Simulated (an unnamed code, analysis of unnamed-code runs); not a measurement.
**V_As (site 1) in monolayer As2S3: energy, spin and levels**

We look for the structure, spin, formation energy and gap states of neutral V_As (site 1) in monolayer As2S3. Model: a cell of 40 host atoms with 1 As taken out.

Main program and level: unnamed code; plane-wave PAW DFT, PBE; supercells relaxed in a periodic cell with vacuum, the primitive cell and the final single points with the Coulomb interaction cut along the normal.

### 1. Set-up

The cell holds 39 atoms: 15 As and 24 S. Its edges and angles: a = 18.182 Å, b = 11.845 Å, c = 32.000 Å, α = 90.0°, β = 90.0°, γ = 90.0°. It derives from As2S3 (As2S3 monolayer (from P-1)), repeated 2×2×1. Vacuum lies along c. Nearest the centre at fractional (0.499, 0.502, 0.524): S10 at 2.29 Å, S28 at 2.29 Å, S35 at 2.30 Å, S17 at 3.51 Å, As13 at 3.54 Å, As31 at 3.61 Å, As22 at 3.64 Å, S9 at 3.70 Å.

Coordinates:

```xyz
39
Lattice="18.1815 0.0139 0.0000 -0.0095 11.8451 0.0000 0.0000 0.0000 32.0000" Properties=species:S:1:pos:R:3
As   -0.0152    0.0201   16.7830
As    1.3605    2.9664   15.2051
As    5.9064    0.2335   15.2100
As    4.5261    3.1768   16.7860
S     3.5369    3.5163   14.7459
S     1.9553    0.9193   16.0146
S     6.4997    2.2796   16.0229
S     0.9372    3.9122   17.2502
S     5.4812    5.2079   17.2544
S     8.0772    5.6080   14.7456
As   -0.0199    5.9427   16.7830
As    1.3557    8.8889   15.2051
As    5.9017    6.1561   15.2100
As    4.5214    9.0994   16.7860
S     3.5321    9.4388   14.7459
S     1.9505    6.8418   16.0146
S     6.4949    8.2021   16.0229
S     0.9325    9.8348   17.2502
S     5.4765   11.1305   17.2544
S     8.0725   11.5306   14.7456
As    9.0756    0.0271   16.7830
As   10.4512    2.9733   15.2051
As   14.9972    0.2405   15.2100
As   13.6169    3.1838   16.7860
S    12.6276    3.5233   14.7459
S    11.0460    0.9262   16.0146
S    15.5904    2.2866   16.0229
S    10.0280    3.9192   17.2502
S    14.5720    5.2149   17.2544
S    17.1680    5.6150   14.7456
As   10.4465    8.8959   15.2051
As   14.9924    6.1630   15.2100
As   13.6122    9.1064   16.7860
S    12.6229    9.4458   14.7459
S    11.0413    6.8488   16.0146
S    15.5857    8.2091   16.0229
S    10.0232    9.8418   17.2502
S    14.5672   11.1375   17.2544
S    17.1633   11.5376   14.7456
```

The cell's shortest repeat is 11.8 Å.

### 2. The perfect sheet

One layer is cut from the bulk crystal and relaxed, atoms and in-plane cell, with the Coulomb interaction cut along the normal so that the layer doesn't feel its images.

Contents of cell/input.yaml:

```yaml
crystal:
  lattice:
    - [8.956946, 0.0, 0.0]
    - [-0.00913, 5.814314, 0.0]
    - [0.0, 0.0, 26.493722]
  atoms:
    - { symbol: As, position: [0.0, 0.0, 0.5291524] }
    - { symbol: As, position: [0.150716, 0.4933482, 0.468796] }
    - { symbol: As, position: [0.6483166, 0.0479444, 0.4701356] }
    - { symbol: As, position: [0.4992306, 0.53913, 0.5306686] }
    - { symbol: S, position: [0.391134, 0.5932938, 0.453635] }
    - { symbol: S, position: [0.2185953, 0.146284, 0.4992604] }
    - { symbol: S, position: [0.7186971, 0.391284, 0.5020785] }
    - { symbol: S, position: [0.0988266, 0.6490728, 0.5457692] }
    - { symbol: S, position: [0.5991646, 0.8898466, 0.5470625] }
    - { symbol: S, position: [0.8870149, 0.9455365, 0.4529375] }
  periodic: [true, true, false]
basis:
  ecutwfc: 420
  xc_grid: 2
hamiltonian:
  xc: pbe
kpoints:
  mp_grid: { grid: [4, 6, 1] }
scf:
  occupations: { method: fermi_dirac, width: 0.02 }
  max_iter: 80
relax:
  f_tol: 0.005
  max_steps: 60
  cell: {}
output:
  forces: true
checkpoint:
  write: "../cell.run"
  compress: false
  write_wavefunctions: false
  write_every: 100000
```

On the command line:

```bash
> dft run input.yaml --threads 4 --pin off --max-ram 9420MiB --backend cpu --events-out ev --progress --plain --runs-dir out
```

Numbers of over 12 decimals in the logs are rounded to 6 here.

The program printed:

```text
[... repeated set-up lines and file paths are left out, and long positions are rounded to six places ...]
Warning: crystal.periodic: the lattice vector that does not repeat stood 0.000° off the slab's normal, 26.494 Å along it as the deck builds it. [...]
crystal.periodic: the lattice vector that does not repeat stood 0.000° off the slab's normal, 26.494 Å along it as the deck builds it. [...]
Engine: dft, aarch64-unknown-linux-gnu
Pseudopotentials: kind: paw
Pseudopotential: As, paw, valence charge 15, recommended cutoff 420 eV (normal), As.paw
Pseudopotential: S, paw, valence charge 6, recommended cutoff 420 eV (normal), S.paw
Functional definition: PBE
  parameter kappa = 0.804
  parameter beta = 0.066725
  exchange = pbe_x(kappa = kappa, mu = beta*pi^2/3)
  correlation = pbe_c(beta = beta)
Crystal: 10 atoms, lattice volume = 1499.207 Å³
Basis set: ecut = 420 eV, 29299 PW (Γ), exchange–correlation on 120×80×400 points (8 copies of the dense FFT grid, shifted against one another)
Bands: 58, of which v1, the nominal top of the filled ones, is band 48 counted from 1 (47 counted from 0)
Symmetry: 1 space group operations
Space group: P1 (ITA 1), of the structure as read, at distance tolerance 1.1e-4 Å
k-points: 14 of 24 (time reversal used)
Non-local potential: As, projectors of the file, l = 0: 2, l = 1: 2, l = 2: 3, l = 3: 1
Non-local potential: S, projectors of the file, l = 0: 2, l = 1: 2, l = 2: 2
PAW form: soft (Blöchl's): semilocal exchange-correlation on the pseudo side does not see the compensation charge
PAW one-centre angular grid: As, 590 points (default); XC on 64 Gauss nodes
PAW one-centre angular grid: S, 110 points (default); XC on 64 Gauss nodes
Initial density: superposition of atomic densities (neutral atoms: chi_scale 0, normalization atom), corrected by the library's trained network
Initial wavefunctions: pseudopotential atomic-orbital guess
Functional: x = pbe(κ = 0.804, μ = 0.219515), c = pbe(β = 0.066725)
SCF iter   1: F=—  HF=-24838.183017 eV  |F-HF|=—  |Δ(HF+E_count)|=         —  Δρ=1.29e-3  dr2=3.14e-2  ethr=1.77e-3  ⟨swp⟩=9.1  Hψ=3602  notcnv=0
preconditioner: auto → Resta (q_TF=auto, 1.726 Å⁻¹)  ε∞=1.6  [insulator: Δε(μ)=2.345 eV  Ē_g=9.020 eV  σ=0.020 eV  W_gap=1.00  n_scr=132 (ndim 8)  ℏωp=7.2 eV  f_vac=0.798  D(μ)=0.00/eV (n_scr^D=0)  ε∞_Penn≈1.6  vacuum switching on, ρ_ref=5.9e-3 e/Å³]
SCF iter   2: F=—  HF=-24838.178152 eV  |F-HF|=—  |Δ(HF+E_count)|=   4.86e-3  Δρ=6.51e-4  dr2=9.73e-3  ethr=3.27e-5  ⟨swp⟩=4.1  Hψ=1994  notcnv=0  defer=50
SCF iter   3: F=—  HF=-24838.178656 eV  |F-HF|=—  |Δ(HF+E_count)|=   5.04e-4  Δρ=3.47e-4  dr2=5.76e-3  ethr=1.01e-5  ⟨swp⟩=2.9  Hψ=1143  notcnv=0  defer=50
[...]
basis re-selected at this cell: Δ(F+E_penalty+E_count) = -5.987e-4 eV, ΔP = +0.001 N/m vs the last step (what re-selecting the basis moved, of the pressure what is left beyond the Pulay correction that the steps carried, after the strain that the cell walked [...]
SCF converged after 7 iterations
Free energy (F): -24838.223239 eV
Harris-Foulkes:  -24838.223239 eV  (|F-HF|=7.53e-10)
Internal energy: -24838.223239 eV  (E = F + TS)
E sigma→0 (E₀):  -24838.223239 eV
Fermi energy:    -4.615571 eV
--- Per-component energies (eV) ---
  E_band       = -2289.071060
  E_kinetic    = 1038.739652
  E_local      = -103404.083497  (includes V_loc(G=0)·N_el)
  E_nonlocal   = -2507.208547
  E_hartree    = 51257.730497
  E_xc         = -892.759204
  E_vxc        = -831.654695  (∫ρ·V_xc dr)
  E_paw        = -10941.495252  (= ΣΔE_a)
  E_vpaw       = 899.674879  (= ΣTr[D̂ρ^β])
  E_aug_tail   = 0.000037  (compensation charges beyond the density's cutoff)
  E_ewald      = 40610.853074
  E_smearing   = -0.000000  (= −TS)
  E_closure    = -0.000000  (closes the sum)
  Σ components = -24838.223239   (vs F -24838.223239, Δ=0.00e0)
--- Forces (eV/Å), atoms counted from 1 ---
  atom   1  As    -0.00204280    -0.00147224     0.00149378
  atom   2  As     0.00301197     0.00269171     0.00078374
  atom   3  As    -0.00025706    -0.00086584    -0.00295805
  atom   4  As    -0.00123870    -0.00070431     0.00192815
  atom   5  S     -0.00140934    -0.00089558    -0.00013677
  atom   6  S      0.00286534    -0.00124410    -0.00025745
  atom   7  S      0.00064613     0.00235610    -0.00129485
  atom   8  S      0.00040619     0.00088650    -0.00108113
  atom   9  S     -0.00053626    -0.00194580    -0.00001189
  atom  10  S     -0.00144676     0.00119438     0.00153373
  max |Σ_I F_I| component: 1.31e-6 eV/Å
--- 2D stress c σ (N/m, compression-positive) ---
       -0.001442       0.000060      -0.000000
        0.000060       0.001237       0.000000
       -0.000000       0.000000      -0.000000
  P = ½ c Tr σ = -0.0001 N/m
--- Relaxed structure (7 steps of the walk, 7 accepted, 1 SCFs on fresh bases) ---
  F+E_penalty+E_count = -24838.22323907 eV   max|allowed force component| = 3.012e-3 eV/Å   (the final SCF, on the basis selected at the relaxed cell)
  cell:  # Å, volume = 1549.9332 Å³
    - [9.090769, 0.0069726, 0]
    - [-0.00474021, 5.922553, 0]
    - [0, 0, 28.7874431665]
  atoms:
    - { symbol: As, position: [-0.001665, 0.003398, 0.487253] }
    - { symbol: As, position: [0.149916, 0.500680, 0.432439] }
    - { symbol: As, position: [0.649735, 0.038663, 0.432611] }
    - { symbol: As, position: [0.498162, 0.535812, 0.487356] }
    - { symbol: S, position: [0.389369, 0.593253, 0.416490] }
    - { symbol: S, position: [0.215163, 0.154960, 0.460560] }
    - { symbol: S, position: [0.715174, 0.384057, 0.460847] }
    - { symbol: S, position: [0.103437, 0.660442, 0.503483] }
    - { symbol: S, position: [0.603401, 0.878628, 0.503627] }
    - { symbol: S, position: [0.889003, 0.945848, 0.416480] }
```

Run time: 3.6 min. Hardware: 4 threads of Arm Neoverse V1, shared host; peak memory 2.5 GiB; 14 min of CPU time.

The in-plane vectors went from 8.957 and 5.814 Å, as in the bulk, to 9.091 and 5.923 Å; the layer is 2.51 Å thick between its outer atoms.

### 3. Does the sheet stay flat and symmetric?

The defect-free supercell is relaxed from atoms displaced by 0.08 Å at random. A buckling or a charge-density wave of the sheet itself would otherwise be counted to the defect.

Contents of pristine.relax/input.yaml:

```yaml
crystal:
  lattice:
    - [18.1815384758, 0.013945203, 0.0]
    - [-0.0094804253, 11.8451069063, 0.0]
    - [0.0, 0.0, 15.0]
  atoms:
    - { symbol: As, position: [-0.0008324678, 0.0016992224, 0.5522005963] }
    - { symbol: As, position: [0.0749580897, 0.2503400819, 0.4470042945] }
    - { symbol: As, position: [0.324867479, 0.0193313869, 0.4473334293] }
    - { symbol: As, position: [0.2490809438, 0.2679059094, 0.5523974026] }
[... 30 atom lines left out ...]
    - { symbol: S, position: [0.694684518, 0.7966262827, 0.4163942231] }
    - { symbol: S, position: [0.6075815473, 0.577479788, 0.5009721933] }
    - { symbol: S, position: [0.8575867567, 0.6920285082, 0.5015234998] }
    - { symbol: S, position: [0.5517184894, 0.8302209923, 0.5833490661] }
    - { symbol: S, position: [0.8017007439, 0.9393138641, 0.5836255156] }
    - { symbol: S, position: [0.9445017499, 0.9729241142, 0.4163744844] }
basis:
  ecutwfc: 420
  xc_grid: 2
hamiltonian:
  xc: pbe
kpoints:
  mp_grid: { grid: [1, 1, 1] }
scf:
  occupations: { method: fermi_dirac, width: 0.01 }
  max_iter: 80
output:
  forces: true
relax:
  f_tol: 0.015
  max_steps: 100
  random_displacement: { amplitude: 0.08, seed: 192 }
```

The program printed:

```text
[...]
Crystal: 40 atoms, lattice volume = 3230.436 Å³
Basis set: ecut = 420 eV, 63153 PW (Γ), exchange–correlation on 250×160×216 points (8 copies of the dense FFT grid, shifted against one another)
Bands: 232, of which v1, the nominal top of the filled ones, is band 192 counted from 1 (191 counted from 0)
Symmetry: 1 space group operations
k-points: 1
[...]
SCF iter   1: F=—  HF=-99351.895039 eV  |F-HF|=—  |Δ(HF+E_count)|=         —  Δρ=1.84e-3  dr2=1.58e-1  ethr=1.77e-3  ⟨swp⟩=7.0  Hψ=841  notcnv=0  defer=22
[...]
SCF iter   7: F=-99351.876883 eV  HF=-99351.876884 eV  |F-HF|=6.87e-7  |Δ(HF+E_count)|=   6.01e-7  Δρ=6.12e-6  dr2=2.80e-6  ethr=1.46e-9  ⟨swp⟩=3.0  Hψ=728  notcnv=0
SCF 1 converged in 7 iterations: F = -99351.876883 eV  dr2 = 2.80e-6
[...]
- { symbol: S, position: [0.356938, 0.191785, 0.499660] }
    - { symbol: S, position: [0.051968, 0.329627, 0.581790] }
    - { symbol: S, position: [0.302001, 0.439000, 0.580823] }
    - { symbol: S, position: [0.446604, 0.474454, 0.415762] }
    - { symbol: As, position: [-0.000708, 0.502262, 0.552392] }
    - { symbol: As, position: [0.075093, 0.750064, 0.445937] }
    - { symbol: As, position: [0.326035, 0.517939, 0.444617] }
    - { symbol: As, position: [0.249918, 0.765700, 0.550702] }
    - { symbol: S, position: [0.195194, 0.793606, 0.414861] }
    - { symbol: S, position: [0.107405, 0.576975, 0.500832] }
[...]
- { symbol: As, position: [0.498390, 0.501053, 0.553373] }
    - { symbol: As, position: [0.574652, 0.749742, 0.449418] }
    - { symbol: As, position: [0.824393, 0.520244, 0.448695] }
    - { symbol: As, position: [0.748997, 0.769009, 0.554522] }
[...]
- { symbol: S, position: [0.857097, 0.692817, 0.504263] }
    - { symbol: S, position: [0.551455, 0.831649, 0.584788] }
    - { symbol: S, position: [0.802300, 0.941335, 0.582906] }
    - { symbol: S, position: [0.945248, 0.973987, 0.414713] }
[key lines of the parts left out:]
SCF converged after 3 iterations
Free energy (F): -99353.113549 eV
Fermi energy:    -1.382531 eV
```

Wall time 80 s (4 threads); peak memory 2.6 GiB; 5.2 min of CPU time.

At the zone centre alone the symmetric supercell lies within 6 meV an atom of the primitive cell's dense mesh.

It ends 0.006 eV below the symmetric cell, so the symmetric sheet is kept as the host.

### 4. Band edges against the vacuum level

With the interaction cut along the normal, the potential far from the sheet is the zero of energy, so band edges and defect states of different cells share one scale, as long as a cell has no dipole along the normal.

Contents of host/input.yaml:

```yaml
crystal:
  lattice:
    - [9.0907692379, 0.0069726015, 0.0]
    - [-0.0047402126, 5.9225534531, 0.0]
    - [0.0, 0.0, 32.0]
  atoms:
    - { symbol: As, position: [-0.0016649355, 0.0033984448, 0.5244690295] }
    - { symbol: As, position: [0.1499161793, 0.5006801638, 0.4751582631] }
    - { symbol: As, position: [0.6497349581, 0.0386627739, 0.475312545] }
    - { symbol: As, position: [0.4981618876, 0.5358118188, 0.5245612825] }
    - { symbol: S, position: [0.3893690361, 0.5932525653, 0.4608097921] }
    - { symbol: S, position: [0.2151630946, 0.154959576, 0.5004557156] }
    - { symbol: S, position: [0.7151735135, 0.3840570163, 0.5007141405] }
    - { symbol: S, position: [0.1034369788, 0.6604419847, 0.5390698747] }
    - { symbol: S, position: [0.6034014877, 0.8786277282, 0.5391994604] }
    - { symbol: S, position: [0.8890034998, 0.9458482283, 0.4608005396] }
  periodic: [true, true, false]
basis:
  ecutwfc: 420
  xc_grid: 2
hamiltonian:
  xc: pbe
kpoints:
  mp_grid: { grid: [2, 2, 1] }
  band_path: { path: [VBM, CBM], npoints: 1 }
scf:
  occupations: { method: fixed }
  max_iter: 80
output:
  forces: true
  eigenvalues: true
  write_potential: true
  volumetric_format: npy
```

The program printed:

```text
[...]
Crystal: 10 atoms, lattice volume = 1722.899 Å³
Basis set: ecut = 420 eV, 33595 PW (Γ), exchange–correlation on 128×80×432 points (8 copies of the dense FFT grid, shifted against one another)
Bands: 58, of which v1, the nominal top of the filled ones, is band 48 counted from 1 (47 counted from 0)
Symmetry: 1 space group operations
[...]
k-points: 4
[...]
SCF iter   1: F=—  HF=-24838.278476 eV  |F-HF|=—  |Δ(HF+E_count)|=         —  Δρ=1.25e-3  dr2=3.20e-2  ethr=1.77e-3  ⟨swp⟩=6.2  Hψ=888  notcnv=0  defer=29
[...]
SCF iter   8: F=-24838.276816 eV  HF=-24838.276816 eV  |F-HF|=1.83e-9  |Δ(HF+E_count)|=   1.14e-7  Δρ=1.50e-6  dr2=8.11e-8  ethr=1.04e-10  ⟨swp⟩=26.0  Hψ=2417  notcnv=0
SCF 1 converged in 8 iterations: F = -24838.276816 eV  dr2 = 8.11e-8
[...]
NSCF: frozen V_eff on 20 k-points
[...]
WARN: The output density's exchange-correlation potential varies sharply where the density is thin. Do not read a vacuum level from v_tot or v_xc, or from such a field of the output density. [...]
SCF converged after 8 iterations
Free energy (F): -24838.276816 eV
[...]
Internal energy: -24838.276816 eV  (E = F + TS)
E sigma→0 (E₀):  -24838.276816 eV
Fermi energy:    -5.793676 eV
[...]
--- Forces (eV/Å), atoms counted from 1 ---
  atom   1  As     0.01489661     0.05484474    -0.01327309
  atom   2  As    -0.01776412     0.04140959     0.00088317
  atom   3  As    -0.02091853    -0.03923035    -0.00297049
  atom   4  As     0.01531423    -0.05712649    -0.01252002
  atom   5  S      0.01484724    -0.02309795     0.00430291
  atom   6  S     -0.02003069    -0.05350417     0.02312058
  atom   7  S     -0.02196881     0.05441461     0.02186437
  atom   8  S      0.01100488    -0.02565588    -0.01410762
  atom   9  S      0.00983016     0.02459095    -0.01302713
  atom  10  S      0.01477042     0.02336518     0.00571319
  max |Σ_I F_I| component: 1.86e-5 eV/Å
--- Band table (eV) ---
[...]
[... further k-points left out ...]
  ° read free of the cell's end (the report's vacuum.weakly_bound_levels)
```

Wall time 2.9 min (4 threads); peak memory 3.1 GiB; 11 min of CPU time.

In the SCF lines HF is the Harris–Foulkes energy and dr2 the Hartree energy of the density residual, in eV; the loop may stop once dr2 is under the threshold and the program's other checks hold. Hψ counts applications of the Hamiltonian.

The band edges were searched for over the zone, on the density of this mesh. The valence top lies 5.77 eV and the conduction bottom 3.48 eV below the vacuum level: a gap of 2.29 eV.

(Part 1 of 3 ends here.)

[Logs are printed without paths, hosts, clocks, repeated set-up lines and the standing remarks that a program may print on its own settings, such as how far it seeks lower states.]

[Hosts, paths, dates, database ids (printed as entryN), source tags and the programs' standing remarks are cut or masked in the printed files.]

[Maps of the electrostatic potential energy from the unnamed code leave out the sawtooth potential of an applied field or a dipole correction, so their vacuum need not be flat.]
